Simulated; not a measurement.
# Angle-resolved view of bilayer Bi2Se3

Wanted: the bands by layer, the work function or ionisation potential, and valence spectra of bilayer Bi2Se3.

Calculated with an electronic-structure code; DFT, PBEsol, plane-wave PAW, default files, scalar-relativistic, in the first sound run; inputs show where later runs differ.

## Step 1: Starting point

The structure is trigonal, space group R-3m (No. 166). Conventional cell: a = 4.143 Å, b = 4.143 Å, c = 28.636 Å, α = 90.00°, β = 90.00°, γ = 120.00°. Nearest to Bi lie 6 Se at 2.85 to 3.07 Å. Nearest to Se lie 3 Bi at 2.85 Å. Se has 6 Bi at 3.07 Å nearest. Farther neighbours and most contacts between anions are not listed.

As a file:

```cif
data_structure
_symmetry_space_group_name_H-M 'R-3m:H'
_symmetry_Int_Tables_number 166
_cell_length_a 4.1430
_cell_length_b 4.1430
_cell_length_c 28.6360
_cell_angle_alpha 90.000
_cell_angle_beta 90.000
_cell_angle_gamma 120.000
_cell_volume 425.67
loop_
_atom_site_label
_atom_site_type_symbol
_atom_site_symmetry_multiplicity
_atom_site_Wyckoff_symbol
_atom_site_fract_x
_atom_site_fract_y
_atom_site_fract_z
_atom_site_occupancy
Bi1 Bi 6 c 0.66667 0.33333 0.93253 1
Se1 Se 6 c 0.00000 0.00000 0.78830 1
Se2 Se 3 a 0.00000 0.00000 0.00000 1
```

## Step 2: The crystal that the slab is cut from

The crystal itself, as given and without relaxation, is the reference for what the surface changes.

input.yaml reads:

```yaml
crystal:
  lattice:
    - [2.0715, 1.1959810826, 9.5453333333]
    - [-2.0715, 1.1959810826, 9.5453333333]
    - [0.0, -2.3919621653, 9.5453333333]
  atoms:
    - { symbol: Bi, position: [0.5992, 0.5992, 0.5992] }
    - { symbol: Bi, position: [0.4008, 0.4008, 0.4008] }
    - { symbol: Se, position: [0.7883, 0.7883, 0.7883] }
    - { symbol: Se, position: [0.2117, 0.2117, 0.2117] }
    - { symbol: Se, position: [0.0, 0.0, 0.0] }
kpoints:
  mp_grid: { grid: [8, 8, 8] }
scf:
  occupations: { method: fermi_dirac, width: 0.02 }
  n_extra_bands: 12
hamiltonian:
  xc: pbesol
  pseudopotentials: { kind: paw }
output:
  forces: true
  stress: true
  efg: { contact_densities: true }
  dos:
    projected: true
    de: 0.05
    e_range: [-30, 12]
    nscf_kmesh: { grid: [12, 12, 12] }
```

Started as:

```
dft run input.yaml --threads 4 --pin off --max-ram 12288MiB --backend cpu --events-out ev --progress --plain --runs-dir out
```

Numbers of over 12 decimals in the logs are rounded to 6 here.

Output:

```text
basis.fft_grid_basis auto: the FFT boxes are laid along the combinations [[1, 0, -1], [0, 1, -1], [0, 0, 1]] of the cell's own vectors, 4.143, 4.143 and 9.840 Å long. The dense box has 30×30×72 points. Along the cell's own vectors, as sized, it would have 72×72×72, 5.76 times as many. Of the 12 symmetry operations that the crystal satisfies within crystal.symmetry.tolerance (time reversal apart; of a slab, those that [...]
scf.n_extra_bands = 12 over 39 filled bands (N_el = 78.0): the run solves 51 bands
Bi: output.efg is read without spin–orbit coupling, which moves field gradients at and beside such atoms by some per cent and up to a factor of two; PAW files take it under magnetization.noncollinear and magnetization.spin_orbit
Engine: dft, aarch64-unknown-linux-gnu
Pseudopotentials: kind: paw
Pseudopotential: Bi, paw, valence charge 15, recommended cutoff 420 eV (normal), Bi.paw
Pseudopotential: Se, paw, valence charge 16, recommended cutoff 420 eV (normal), Se.paw
Functional definition: PBEsol
  exchange = pbesol_x
  correlation = pbesol_c
Crystal: 5 atoms, lattice volume = 141.890 Å³
Basis set: ecut = 420 eV, 2743 PW (Γ), FFT grids on a1−a3, a2−a3, a3, exchange–correlation on 60×60×144 points (8 copies of the dense FFT grid, shifted against one another)
Bands: 51, of which v1, the nominal top of the filled ones, is band 39 counted from 1 (38 counted from 0)
Symmetry: 12 space group operations
Space group: R-3m (ITA 166), of the structure as read, at distance tolerance 5.2e-5 Å
k-points: 65 of 512
Non-local potential: Bi, projectors of the file, l = 0: 2, l = 1: 2, l = 2: 2, l = 3: 2
Non-local potential: Se, projectors of the file, l = 0: 2, l = 1: 2, l = 2: 3, l = 3: 1
PAW form: soft (Blöchl's): semilocal exchange-correlation on the pseudo side does not see the compensation charge
PAW frozen core: Bi, regenerated for the run's functional, and the local potential with it (the file was generated under x = pbe(κ = 0.804, μ = 0.219515), c = pbe(β = 0.066725))
PAW frozen core: Se, regenerated for the run's functional, and the local potential with it (the file was generated under x = pbe(κ = 0.804, μ = 0.219515), c = pbe(β = 0.066725))
PAW one-centre angular grid: Bi, 590 points (default); XC on 64 Gauss nodes
PAW one-centre angular grid: Se, 590 points (default); XC on 64 Gauss nodes
Initial density: superposition of atomic densities (neutral atoms: chi_scale 0, normalization atom), corrected by the library's trained network
Initial wavefunctions: pseudopotential atomic-orbital guess
Functional: x = pbesol(κ = 0.804, μ = 0.123457), c = pbesol(β = 0.046)
SCF iter   1: F=—  HF=-40758.520657 eV  |F-HF|=—  |Δ(HF+E_count)|=         —  Δρ=3.07e-3  dr2=3.52e-2  ethr=1.77e-3  ⟨swp⟩=7.4  Hψ=13842  notcnv=0  defer=79
preconditioner: auto → Resta (q_TF=auto, 2.469 Å⁻¹)  ε∞=3.3  [insulator: Δε(μ)=0.087 eV  Ē_g=10.872 eV  σ=0.020 eV  W_gap=0.80  n_scr=36 (ndim 8)  ℏωp=16.5 eV  f_vac=0.033  D(μ)=0.04/eV (n_scr^D=0)  ε∞_Penn≈3.3]
SCF iter   2: F=—  HF=-40758.512451 eV  |F-HF|=—  |Δ(HF+E_count)|=   8.21e-3  Δρ=1.31e-3  dr2=6.90e-3  ethr=4.51e-5  ⟨swp⟩=3.4  Hψ=5595  notcnv=0  defer=310
SCF iter   3: F=—  HF=-40758.511741 eV  |F-HF|=—  |Δ(HF+E_count)|=   7.10e-4  Δρ=7.31e-4  dr2=1.42e-3  ethr=8.84e-6  ⟨swp⟩=2.0  Hψ=3725  notcnv=0  defer=310
SCF iter   4: F=—  HF=-40758.511671 eV  |F-HF|=—  |Δ(HF+E_count)|=   7.03e-5  Δρ=3.60e-4  dr2=2.60e-4  ethr=1.82e-6  ⟨swp⟩=1.4  Hψ=3295  notcnv=0  defer=310
SCF iter   5: F=—  HF=-40758.511682 eV  |F-HF|=—  |Δ(HF+E_count)|=   1.08e-5  Δρ=1.28e-4  dr2=2.95e-5  ethr=3.34e-7  ⟨swp⟩=2.1  Hψ=3748  notcnv=0  defer=310
SCF iter   6: F=—  HF=-40758.511692 eV  |F-HF|=—  |Δ(HF+E_count)|=   1.07e-5  Δρ=2.69e-5  dr2=1.47e-6  ethr=3.78e-8  ⟨swp⟩=2.0  Hψ=4887  notcnv=0  defer=310
SCF iter   7: F=—  HF=-40758.511693 eV  |F-HF|=—  |Δ(HF+E_count)|=   7.10e-7  Δρ=1.05e-5  dr2=1.84e-7  ethr=1.88e-9  ⟨swp⟩=2.0  Hψ=4918  notcnv=0  defer=310
SCF iter   8: F=-40758.511693 eV  HF=-40758.511693 eV  |F-HF|=1.17e-8  |Δ(HF+E_count)|=   2.58e-7  Δρ=3.13e-6  dr2=1.33e-8  ethr=1.28e-10  ⟨swp⟩=12.3  Hψ=16810  notcnv=0
SCF 1 converged in 8 iterations: F = -40758.511693 eV  dr2 = 1.33e-8
  greatest PAW one-centre occupation: 1.000 electrons in one spin orbital (limit 2), on the Se atom at site 3 (counted from 0), in its partial waves of l = 2
NSCF: frozen V_eff on 189 k-points
SCF converged after 8 iterations
Free energy (F): -40758.511693 eV
Harris-Foulkes:  -40758.511693 eV  (|F-HF|=1.17e-8)
Internal energy: -40758.511671 eV  (E = F + TS)
E sigma→0 (E₀):  -40758.511682 eV
Entropy (-TS):   -0.000022 eV (-0.004 meV/atom)
Fermi energy:    9.002432 eV
--- Per-component energies (eV) ---
  E_band       = -1350.645723
  E_kinetic    = 957.426595
  E_local      = -10369.262717  (includes V_loc(G=0)·N_el)
  E_nonlocal   = -650.100933
  E_hartree    = 4607.746429
  E_xc         = -611.486564
  E_vxc        = -583.377850  (∫ρ·V_xc dr)
  E_paw        = -26621.660046  (= ΣΔE_a)
  E_vpaw       = 79.184758  (= ΣTr[D̂ρ^β])
  E_aug_tail   = -0.002711  (compensation charges beyond the density's cutoff)
  E_ewald      = -8074.376580
  E_core_change = 3.204856  (= ΣΔE_core)
  E_smearing   = -0.000022  (= −TS)
  E_closure    = -0.000000  (closes the sum)
  Σ components = -40758.511693   (vs F -40758.511693, Δ=0.00e0)
--- Forces (eV/Å), atoms counted from 1 ---
  atom   1  Bi    -0.00000000    -0.00000000     0.15412616
  atom   2  Bi    -0.00000000     0.00000000    -0.15412616
  atom   3  Se     0.00000000    -0.00000000     0.06169268
  atom   4  Se     0.00000000     0.00000000    -0.06169268
  atom   5  Se    -0.00000000     0.00000000    -0.00000000
  max |Σ_I F_I| component: 2.78e-17 eV/Å
--- Stress (GPa, compression-positive) ---
       -0.327097       0.000000       0.000000
        0.000000      -0.327097      -0.000000
        0.000000      -0.000000      -0.299876
  P = ⅓ Tr σ = -0.3180 GPa (-3.180 kbar)
--- PAW observables at the nuclei: V_zz in 10²¹ V/m², potentials from the cell's mean, atoms counted from 1 ---
  atom   1  Bi V_zz =    +0.574788   η = 0.0000   by run symmetry: allowed
            electrostatic potential = -17828.183383 V   contact ρ = 17884215.136261 e/Å³
  atom   2  Bi V_zz =    +0.574788   η = 0.0000   by run symmetry: allowed
            electrostatic potential = -17828.183383 V   contact ρ = 17884215.136261 e/Å³
  atom   3  Se V_zz =    -1.893113   η = 0.0000   by run symmetry: allowed
            electrostatic potential = -4711.893181 V   contact ρ = 262410.784879 e/Å³
  atom   4  Se V_zz =    -1.893113   η = 0.0000   by run symmetry: allowed
            electrostatic potential = -4711.893181 V   contact ρ = 262410.784879 e/Å³
  atom   5  Se V_zz =    +7.412378   η = 0.0000   by run symmetry: allowed
            electrostatic potential = -4712.049077 V   contact ρ = 262403.802190 e/Å³
--- Band table (eV; the first three rows and the last of 65) ---
  k-point 0: bands = [... 35 lower, 7.0663, 7.7295, 7.7295, 8.9338, 9.0711, 10.2955, 10.2955, 11.0090, ... 8 higher]
  k-point 1: bands = [... 35 lower, 7.5679, 7.5955, 7.9507, 8.2039, 10.0157, 10.6797, 10.7716, 11.0171, ... 8 higher]
  k-point 2: bands = [... 35 lower, 7.0634, 7.6914, 7.7814, 8.4035, 10.0817, 10.8433, 11.0931, 11.6604, ... 8 higher]
  k-point 64: bands = [... 35 lower, 7.3615, 7.5582, 7.5582, 8.4561, 9.5191, 10.6087, 10.6087, 10.9400, ... 8 higher]
```

Wall time 23 s (4 threads of Arm Neoverse V1, shared host); peak memory 0.94 GiB.

Numbers from this step:

```
free energy                                    : -40758.5117 eV
Fermi energy                                   : 9.002 eV
symmetry operations                            : 12
pressure                                       : -0.3180 GPa
gap on the k-mesh                              : 0.1373 eV
zero of energy                                 : valence-band maximum
share of occupied states in no projected shell : 0.0037 of the occupied states in the window
```

The DOS has structure finer than the step of the table below, so its rows give means over 1 eV, whole bins alone (the curve runs from -24.6 to 7.34 eV). Peaks (eV: height): total -23.1: 200; Se 4p -2.8: 3.53, -1.3: 4.65, -0.8: 4.67, 2.0: 1.80; Bi 6p -5.1: 0.993, -3.5: 1.80, 2.0: 3.18, 3.7: 2.27; Se 4s -12.4: 7.49; Bi 6s -13.7: 0.528, -10.8: 3.12, -0.8: 0.502.

The DOS by E, zero at the valence-band maximum; means over each step; values in states/eV/cell:

```
E (eV)    total    Se 4p    Bi 6p    Se 4s    Bi 6s    Bi 5d
   -24        0        0        0        0        0        0
   -23     20.0   0.0192  0.00161   0.0112   1.1e-4     20.0
   -22        0        0        0        0        0        0
   -21        0        0        0        0        0        0
   -20        0        0        0        0        0        0
   -19        0        0        0        0        0        0
   -18        0        0        0        0        0        0
   -17        0        0        0        0        0        0
   -16        0        0        0        0        0        0
   -15  0.00195   2.2e-5   1.8e-5  0.00116   7.5e-4        0
   -14     1.10   0.0429   0.0827    0.630    0.338   3.7e-4
   -13     3.15   0.0767    0.329     2.28    0.460  0.00547
   -12     1.75   0.0124    0.150     1.53   0.0519  0.00526
   -11     1.19    0.139   0.0128    0.135    0.900   4.3e-4
   -10     2.29    0.218   0.0338    0.586     1.44  0.00114
    -9    0.516   0.0369  0.00425    0.194    0.280        0
    -8  0.00992   4.0e-4   2.2e-5  0.00438  0.00511        0
    -7        0        0        0        0        0        0
    -6  0.00314  0.00172  0.00135   5.9e-5   3.5e-6        0
    -5     1.53    0.851    0.637   0.0255  0.00495   7.0e-4
    -4     3.50     2.15     1.23   0.0687   0.0323  0.00243
    -3     4.61     3.03     1.40   0.0980   0.0540  0.00355
    -2     3.75     2.89    0.678   0.0671   0.0665  0.00500
    -1     4.32     3.70    0.237   0.0369    0.271  0.00541
     0    0.298    0.231   0.0289  0.00607   0.0267        0
     1     1.48    0.404    0.897    0.112   0.0110   5.4e-4
     2     3.91     1.28     2.30    0.118   0.0231  0.00119
     3     3.24     1.17     1.82   0.0443   0.0151   3.9e-4
     4     3.35     1.13     1.43   0.0245  0.00314        0
     5     1.85    0.321    0.345  0.00572   7.4e-4        0
     6     2.00   0.0370   0.0408  0.00232   9.1e-4        0
```

The spectra weight each projected shell by its atomic cross section (Dirac–Hartree–Slater) and angular factor, for unpolarised light with the analyser at 54.7° from the beam. Broadening, on top of any smearing of the DOS itself: a Gaussian of 0.35 eV and a Lorentzian of 0.05 eV plus 0.05 times the binding energy (full widths), Fermi edge at 20 K. Curves are cut 10 eV under the photon energy, above any shell that the free atom's threshold puts out of reach, or at the lower edge of the window: 11.2 eV at 21.2 eV, 24.6 eV at 40.8 eV, 24.6 eV at 1486.7 eV, 24.6 eV at 8047.8 eV and 24.6 eV at 9251.7 eV. Dipole terms alone, which is rough above 3 keV; no background, satellites or final-state effects.

Share of each shell in the spectrum's area (%), by photon energy:

```
shell  21.2 eV  40.8 eV  1486.7 eV  8047.8 eV  9251.7 eV
Bi 6s      4.0      0.3        2.2        6.1        6.9
Bi 6p     17.5      2.1        1.8        4.3        4.7
Bi 5d      0.0     92.9       80.5       74.9       73.1
Se 4s      0.0      0.8        6.2        9.6       10.3
Se 4p     78.5      3.9        9.4        5.2        5.0
```

Cross sections used, in Mb an electron:

```csv
shell,21.2 eV,40.8 eV,1486.7 eV,8047.8 eV,9251.7 eV
Bi 6s,0.44,0.037,5.5e-4,3.0e-5,2.3e-5
Bi 6p,1.4,0.22,3.6e-4,1.7e-5,1.3e-5
Bi 5d,-,2.4,0.0041,7.5e-5,4.9e-5
Se 4s,-,0.075,0.0011,3.3e-5,2.4e-5
Se 4p,2.0,0.14,6.9e-4,7.5e-6,4.9e-6
```

(Part 1 of 3 ends here.)

[Logs are printed without paths, hosts, clocks, repeated set-up lines and the standing remarks that a program may print on its own settings, such as how far it seeks lower states.]

[Hosts, paths, dates, database ids (printed as entryN), source tags and the programs' standing remarks are cut or masked in the printed files.]

[Maps of the electrostatic potential energy from the program leave out the sawtooth potential of an applied field or a dipole correction, so their vacuum need not be flat; work functions include it.]
